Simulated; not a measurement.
# V_Al in AlN (P6_3mc), charge −1, part 2 of 2

One charge state (−1) of a vacancy in AlN (P6_3mc), run in a cell of 72 host atoms with 1 Al taken out.

Plane-wave PAW DFT, r2SCAN; relaxation and single points of a defect supercell at fixed charge in a uniform background.

So far: The structure; Geometry, r2SCAN.

**2. Geometry, r2SCAN (continued)**

Level of this step: plane-wave PAW DFT, r2SCAN; relaxation of all atoms of a defect supercell at fixed charge in a uniform background; PAW set soft_1.

Relaxation path:

```csv
step,energy less that of the first step (eV),largest force component (eV/Å)
1,0.0000,2.3886
2,-1.9949,1.2991
3,-2.6924,0.2337
4,-2.6366,0.5383
5,-2.7051,0.0352
6,-2.7054,0.0224
7,-2.7055,0.0035
```

Relaxation step 4 was tried and not accepted.

The atoms that moved most (Å, from the sites as typed, ahead of the random displacement, the mean shift of all atoms taken out):

```csv
atom,dx,dy,dz,length
N34,0.167,-0.096,-0.058,0.201
N39,0.002,-0.001,0.188,0.188
N42,0.007,0.170,-0.033,0.174
N11,-0.144,-0.091,-0.034,0.174
Al9,0.011,0.003,0.040,0.041
Al40,0.003,-0.012,0.039,0.041
Al13,-0.015,-0.008,-0.035,0.039
Al44,0.000,0.018,-0.034,0.039
```

The largest force component ends at 0.0035 eV/Å, within the tolerance of 0.02 eV/Å. The energy fell by 2.71 eV, counted from the randomly displaced start.

The atoms nearest to the centre after the run:

```csv
atom,distance (Å)
N11,2.053
N42,2.065
N39,2.089
N34,2.091
Al9,3.024
Al40,3.031
Al13,3.047
Al44,3.056
Al36,3.066
Al33,3.069
Al10,3.078
Al41,3.086
Al2,3.090
N35,3.095
Al65,3.105
Al26,3.107
```

**3. Levels and charges at this geometry**

The relaxed structure is kept and the sampling changed to a 2×2×2 shifted mesh. This run also reports how far each state near the gap is spread, and the spin density at the nuclei.

The sampling is now a 2×2×2 shifted mesh.

Contents of qm1_M2.point/input.yaml:

```yaml
crystal:
  checkpoint: "../qm1_M2.relax.run"
  host: checkpoint
total_charge: -1
basis:
  ecutwfc: 500
  xc_grid: 2
hamiltonian:
  xc: r2scan
  pseudopotentials: { kind: paw, paw: { folder: soft_1 } }
kpoints:
  mp_grid: { grid: [2, 2, 2], shift: [0.5, 0.5, 0.5] }
magnetization:
  spin_polarized: true
  initial_magnetization: 2
  spin_locking: { lock_magnetization: hard }
scf:
  occupations: { method: fermi_dirac, width: 0.01 }
  max_iter: 100
output:
  forces: true
  eigenvalues: true
  charged_corrections:
    epsilon: [4.49, 4.49, 4.72]
    static_epsilon: [8.15, 8.15, 9.65]
    defect_position: [0.444444, 0.555556, 0.499602]
  eigenstates: { localisation: true }
  populations: true
  efg: {}
  band_densities: [{ bands: [v1, v1] }, { bands: [c1, c1] }]
  write_density: true
  write_potential: true
  volumetric_format: npy
  elf: true
checkpoint:
  read: "../qm1_M2.relax.run"
  write: "../qm1_M2.point.run"
  compress: false
  write_wavefunctions: false
  write_every: 100000
```

Command:

```
> dft run input.yaml --threads 4 --pin off --max-ram 15073MiB --backend cpu --events-out ev --progress --plain --runs-dir out
```

Numbers of over 12 decimals in the logs are rounded to 6 here.

The log of the run:

```text
[...]
crystal.checkpoint: the structure is that of <dir>, a `relax` run, at its step 7: its result, under r2scan at a charge of -1 e; 71 atoms read, 0 with a starting moment; crystal.structure_sha256 for this input is
[...]
Crystal: 71 atoms, lattice volume = 748.907 Å³
Basis set: ecut = 500 eV, 18913 PW (Γ), exchange–correlation on 144×144×150 points (8 copies of the dense FFT grid, shifted against one another)
Bands: 215, of which v1, the nominal top of the filled ones, is band 143 counted from 1 (142 counted from 0)
Symmetry: 1 space group operations
[...]
k-points: 4 of 8 (time reversal used)
[...]
Stability of the state it starts from, as read at its close in the collinear treatment: not read, because the mixer in use, unlike msr1, does not test its closes by its own steps (another_mixer); its run was given moments
Starting moments: Σ|m| = 2 μB on 71 of 71 sites; this step starts from the density that it was given
[...]
SCF iter  17: F=-32867.695675 eV  HF=-32867.695675 eV  |F-HF|=2.12e-9  |Δ(HF+E_count)|=   2.70e-8  Δρ=6.23e-7 (↑5.73e-7 ↓6.23e-7)  dr2=6.14e-9  dr2_τ=1.10e-10  dr2_m=7.61e-10  M=2.000 μB ∫|m|=2.272 μB  ethr=3.50e-11  ⟨swp⟩=7.0  Hψ=8060  notcnv=0
SCF 1 converged in 17 iterations: F = -32867.695675 eV  dr2 = 6.14e-9
[...]
this state was not tested for a lower state beside it, because the mixer in use, unlike msr1, does not test its closes by its own steps (another_mixer; see scf.mixing.algorithm and scf.lower_state_search)
SCF converged after 17 iterations
Magnetization: 2.0000 μB (144.0000 up, 142.0000 down)
Absolute magnetization: 2.2763 μB (∫|ρ↑−ρ↓|, with the PAW one-centre terms)
[...]
Per-site moments (μB) at R_I (Å): [(1.946210638804521e-5, 0.776142), (-0.000461162, 0.746645), (0.000966775, 0.774357), [... 68 left out ...]
Free energy (F): -32867.695675 eV
[...]
Internal energy: -32867.695425 eV  (E = F + TS)
E sigma→0 (E₀):  -32867.695550 eV
Entropy (-TS):   -0.000250 eV (-0.004 meV/atom)
Fermi energy:    7.948044 (↑ 9.573829, ↓ 7.948044) eV
[...]
--- Forces (eV/Å), atoms counted from 1 ---
  atom   1  Al     0.07868799    -0.02152982    -0.04576534
  atom   2  Al     0.22948030    -0.18202043     0.21020465
  [... 6 atoms left out ...]
  atom   9  Al     0.03333006     0.01619826    -0.29922113
  [... 1 atom left out ...]
  atom  11  N     -0.03586759     0.06940913    -0.12048301
  [... 1 atom left out ...]
  atom  13  Al     0.34780836     0.16785287     0.06686519
  [... 19 atoms left out ...]
  atom  33  Al     0.08553497    -0.04845331     0.10127438
  atom  34  N      0.06938037    -0.03844545     0.01779863
  [... 1 atom left out ...]
  atom  36  Al    -0.29407892     0.17082240    -0.05453208
  [... 2 atoms left out ...]
  atom  39  N      0.02646142    -0.01778036     0.08628328
  atom  40  Al     0.00440717    -0.03904881    -0.29527171
  [... 1 atom left out ...]
  atom  42  N     -0.07594755    -0.00408207    -0.12853418
  [... 1 atom left out ...]
  atom  44  Al     0.02734657    -0.38470904     0.06875317
  [... 27 atoms left out ...]
  max |Σ_I F_I| component: 1.12e-2 eV/Å
--- PAW observables at the nuclei: V_zz in 10²¹ V/m², potentials from the cell's mean, atoms counted from 1 ---
  [... 16 lines on atoms farther from the defect left out ...]
  atom   9  Al V_zz =    -1.519780   η = 0.2125   by run symmetry: allowed
            electrostatic potential = -1230.694139 V   contact ρ = 10108.235789 e/Å³   contact ρ_s (e/Å³): all electrons -0.074779, valence -0.072937
  [... 2 lines on atoms farther from the defect left out ...]
  atom  11  N  V_zz =    +3.564174   η = 0.1328   by run symmetry: allowed
[...]
atom  13  Al V_zz =    +1.579680   η = 0.6440   by run symmetry: allowed
[...]
atom  33  Al V_zz =    -1.060550   η = 0.0773   by run symmetry: allowed
[...]
atom  34  N  V_zz =    +6.434675   η = 0.0583   by run symmetry: allowed
[...]
atom  36  Al V_zz =    +1.343092   η = 0.8757   by run symmetry: allowed
[...]
atom  39  N  V_zz =    +4.954909   η = 0.0033   by run symmetry: allowed
[...]
atom  40  Al V_zz =    -1.486238   η = 0.2099   by run symmetry: allowed
[...]
atom  42  N  V_zz =    +3.713500   η = 0.1280   by run symmetry: allowed
[...]
atom  44  Al V_zz =    +1.578523   η = 0.6478   by run symmetry: allowed
[...]
F Makov-Payne    = n/a  (the rows are of the electrons' constant alone; dft place-levels tells what screens the charge)
[...]
--- Band table (eV; the first three rows and the last of 8) ---
[...]
[... further k-points left out ...]
--- Löwdin populations: 71 sites ---
  site symbol       q [e]    m [muB]
     0     Al      1.8743    -0.0000
     1     Al      1.8711    -0.0153
  [... 6 atoms left out ...]
     8     Al      1.8723    -0.0083
  [... 1 atom left out ...]
    10      N      5.9633     0.3803
  [... 1 atom left out ...]
    12     Al      1.8668    -0.0140
  [... 19 atoms left out ...]
    32     Al      1.8699    -0.0115
    33      N      5.8638     0.5992
  [... 1 atom left out ...]
    35     Al      1.8687    -0.0159
  [... 2 atoms left out ...]
    38      N      5.9069     0.4955
    39     Al      1.8721    -0.0085
  [... 1 atom left out ...]
    41      N      5.9588     0.3909
  [... 1 atom left out ...]
    43     Al      1.8668    -0.0141
  [... 27 atoms left out ...]
  spilling = 0.008565 (of n_electrons = 286.000000)
--- Band densities, each state counted as filled ---
  window                                       electrons  max residual (eV)  cut levels
  bands: [v1, v1]                    1.000000 + 1.000000             2.4e-4           0
  bands: [c1, c1]                    1.000000 + 1.000000             2.5e-4           0
```

Run time: 3.5 min. Hardware: 4 threads of Arm Neoverse V2, shared host; peak memory 4.5 GiB.

In the SCF lines HF is the Harris–Foulkes energy and dr2 the Hartree energy of the density residual, in eV; the loop may stop once dr2 is under the threshold and the program's other checks hold. Hψ counts applications of the Hamiltonian.

Under r2SCAN at a 2×2×2 shifted mesh the largest force component on this structure is 0.38 eV/Å, so it isn't at rest in these settings.

States next to the filling edge at the first k-point, on the run's own zero (eigenstates.tsv). The participation number counts the atoms that a state is spread over, of 71; bands count from 0.

```csv
spin,band,energy (eV),occupation,participation,largest share on,share
down,136,6.227,1.00,40.4,N11,0.05
down,137,6.268,1.00,33.7,N42,0.08
down,138,6.293,1.00,38.6,N42,0.06
down,139,6.364,1.00,39.9,N11,0.07
down,140,6.988,1.00,9.5,N42,0.18
down,141,7.510,1.00,4.5,N11,0.34
down,142,8.060,0.00,5.9,N39,0.33
down,143,8.204,0.00,3.9,N34,0.46
down,144,12.636,0.00,64.8,Al22,0.02
down,145,12.679,0.00,62.5,Al37,0.03
down,146,12.827,0.00,64.5,N62,0.03
up,138,6.212,1.00,35.9,N42,0.06
up,139,6.239,1.00,42.2,N11,0.04
up,140,6.291,1.00,37.6,N42,0.07
up,141,6.467,1.00,15.2,N11,0.15
up,142,6.717,1.00,8.0,N11,0.22
up,143,6.831,1.00,7.2,N39,0.28
up,144,12.625,0.00,65.0,Al30,0.02
up,145,12.663,0.00,62.4,Al37,0.03
up,146,12.801,0.00,65.1,N62,0.02
up,147,12.863,0.00,61.3,Al22,0.03
up,148,12.942,0.00,61.8,Al29,0.03
```

Under r2SCAN at the first k-point of a 2×2×2 shifted mesh, the highest filled state is spin down, spread over 5 of 71 atoms, and the lowest empty one, 0.55 eV above it, is spin down, spread over 6 of 71 atoms.

Löwdin populations of the atoms near the centre, and their excess over far atoms of the same element, which can also hold differences between inequivalent host sites (the log counts sites from 0):

```csv
atom,distance from the centre (Å),electrons,excess
N11,2.05,5.963,-0.108
N42,2.07,5.959,-0.113
N39,2.09,5.907,-0.164
N34,2.09,5.864,-0.208
Al9,3.02,1.872,0.000
Al40,3.03,1.872,0.000
Al13,3.05,1.867,-0.005
Al44,3.06,1.867,-0.005
```

The largest moments in the atoms' spheres: N34 0.40, N39 0.33, N42 0.26, N11 0.25, N50 0.05, N27 0.05 μB.

Contact couplings A = (2/3) μ0 ge μB gN μN ρs / (2S h), for each element's most abundant magnetic isotope:

```csv
atom,isotope,distance from the centre (Å),contact spin density (e/Å³),A (MHz)
N34,14N,2.09,0.651,15.6
N39,14N,2.09,0.591,14.1
Al57,27Al,3.11,-0.141,-12.2
Al26,27Al,3.11,-0.140,-12.1
Al65,27Al,3.11,-0.123,-10.6
Al2,27Al,3.09,-0.121,-10.4
N42,14N,2.07,0.432,10.3
N11,14N,2.05,0.416,10.0
Al33,27Al,3.07,-0.113,-9.8
Al13,27Al,3.05,-0.112,-9.6
```

Spin density in the ac plane at fractional y = 0.556, through the centre, with atoms of Al and N within 0.45 Å of it.

Ten even steps from '_' (-0.06 × 1e-1 e/Å³) to '@' (6.17 × 1e-1 e/Å³), each cell a mean:
```
____________________________________________________
____________________________________________________
____________________________________________________
____________________________________________________
______________________....__________________________
____________________::**++..________________________
____________________..++--__________________________
____________________::@@##..________________________
____________________..----..________________________
____________________________________________________
____________________________________________________
____________________________________________________
____________________________________________________
____________________________________________________
____________________________________________________
____________________________________________________
____________________________________________________
____________________________________________________
____________________________________________________
____________________________________________________
____________________________________________________
____________________________________________________
____________________________________________________
____________________________________________________
```
Columns run along a (9.3 Å), rows up along c (10.0 Å). Atoms in or near the plane, at fractional coordinates: Al at (0.11, 0.50), N at (0.11, 0.19), Al at (0.11, 0.00), N at (0.11, 0.69), N at (0.45, 0.19), Al at (0.44, 0.00), N at (0.45, 0.71), Al at (0.78, 0.50), N at (0.78, 0.19), Al at (0.78, 0.00), N at (0.78, 0.69).

Valence density in the ac plane at fractional y = 0.556, through the centre, with atoms of Al and N within 0.45 Å of it. It is the smooth field of the valence electrons, not physical close to the nuclei.

Ten even steps from '0' (0.0 e/Å³) to '9' (3.4 e/Å³), each cell a mean:
```
10000011100000111100000111
00000011100000011100000111
00000000000000000000000000
00000000000000000000000000
00000000001110000000000000
01332100013552100012321000
14885200026995100127973100
14996200015773100138983100
02553100001221000014641000
01111000000000000001110000
00000000000000000000000000
00000000000000000000000000
10000010000000000000000111
00000010000000000100000111
00000000000000000000000000
00000000000000000000000000
00000000000000000000000000
01232100012321000012321000
14885200025884100126873100
14996200026994100138983100
02563100013652000014641000
01111000001211000001210000
00000000000000000000000000
00000000000000000000000000
```
Columns run along a (9.3 Å), rows up along c (10.0 Å). Atoms in or near the plane, at fractional coordinates: Al at (0.11, 0.50), N at (0.11, 0.19), Al at (0.11, 0.00), N at (0.11, 0.69), N at (0.45, 0.19), Al at (0.44, 0.00), N at (0.45, 0.71), Al at (0.78, 0.50), N at (0.78, 0.19), Al at (0.78, 0.00), N at (0.78, 0.69).

ELF in the ac plane at fractional y = 0.556, through the centre, with atoms of Al and N within 0.45 Å of it. It is the smooth field of the valence electrons, not physical close to the nuclei.

Ten even steps from '0' (0.02) to '9' (0.85), each cell a mean:
```
83001788871003888850005888
74003788872004788861016888
52001466641012466531013576
21000133211111133210001243
24554211145665311134543211
78889731489789831589898512
99659951698249942798479723
89438951599569832797269723
69999731268888511589998512
37998410014554100269996200
11221121000000001112221222
51010466410000146620103677
83001788630000368860006888
74003788630000368862016888
52002567520000267641013676
21000134210000134310001244
23444211134554211134443211
78888741489888721588888512
99659962599569942798489723
89428951598249832796269723
69999731379899621589898511
37998410148997300269996200
11222122212332122212221222
51000467640001577620102677
```
Columns run along a (9.3 Å), rows up along c (10.0 Å). Atoms in or near the plane, at fractional coordinates: Al at (0.11, 0.50), N at (0.11, 0.19), Al at (0.11, 0.00), N at (0.11, 0.69), N at (0.45, 0.19), Al at (0.44, 0.00), N at (0.45, 0.71), Al at (0.78, 0.50), N at (0.78, 0.19), Al at (0.78, 0.00), N at (0.78, 0.69).

From the caveats of place-levels on the r2SCAN run of this state at a 2×2×2 shifted mesh, each cut to its opening words:

- charge −1 (2 μB): the host's ions (past the first shell or, of a walk that freed a part, those that it held) aren't shown at rest: they stand up to 0.041 Å off their sites, 0.65 [...]
- charge −1 (2 μB): flagged: stability check not made

**4. Summary of results**

| Item | Value |
| --- | --- |
| charge | −1 |
| total moment | 2.00 μB, locked in the input |
| energy gained in the first finished relaxation of this state as set up | 2.71 eV, from the randomly displaced start |
| largest displacement from the ideal sites | 0.20 Å |
| atoms nearest to the centre | N 2.05, N 2.07, N 2.09, N 2.09, Al 3.02, Al 3.03, Al 3.05, Al 3.06, Al 3.07, Al 3.07, Al 3.08, Al 3.09, Al 3.09 Å |
| correction by place-levels, image charge and alignment (r2SCAN) | 0.53 eV |
| highest filled state at the first k-point | spin down, spread over 5 of 71 atoms |
| lowest empty state at the first k-point | 0.55 eV above it, spin down, spread over 6 of 71 atoms |
| largest moment in an atom's sphere | 0.40 μB on N34 |

**Reading.** At charge −1 the cell relaxes by 2.71 eV from its start (a figure that depends in part on that start) in its first finished relaxation; after the last one (r2SCAN) atoms stand up to 0.20 Å from the ideal sites; at the first k-point the highest filled state is spread over 5 of 71 atoms and the lowest empty one lies 0.55 eV above it. place-levels (r2SCAN) holds charge −1 at 2 μB (lowest) and 0 μB (0.59 eV over the lowest), and puts (0/−1) at 1.44 eV and (−1/−2) at 2.04 eV above the valence top, with a gap of 4.88 eV. The energy fell by 2.706 eV from the randomly displaced start; against the sites as typed, N34 ends farthest off, by 0.20 Å, once the mean shift is taken out. Against a neutral run at the same places, place-levels reads the difference in charge as narrow (1.14 Å where it is widest against the cell, wide from 1.40 Å); the carrier so read can be that of either run. Limits: r2SCAN makes the gap too small and tends to spread out bound carriers; force components of up to 0.38 eV/Å remain in a run at the final settings.

[Logs are printed without paths, hosts, clocks, repeated set-up lines and the standing remarks that a program may print on its own settings, such as how far it seeks lower states.]

[Hosts, paths, dates, database ids (printed as entryN), source tags and the programs' standing remarks are cut or masked in the printed files.]

[A defect's name tells the site on which it was built; relaxed atoms can leave that site.]

[For some hosts the program warned that the k-mesh of the response run may be too coarse for force constants and the static dielectric constant; such warnings are not shown here.]
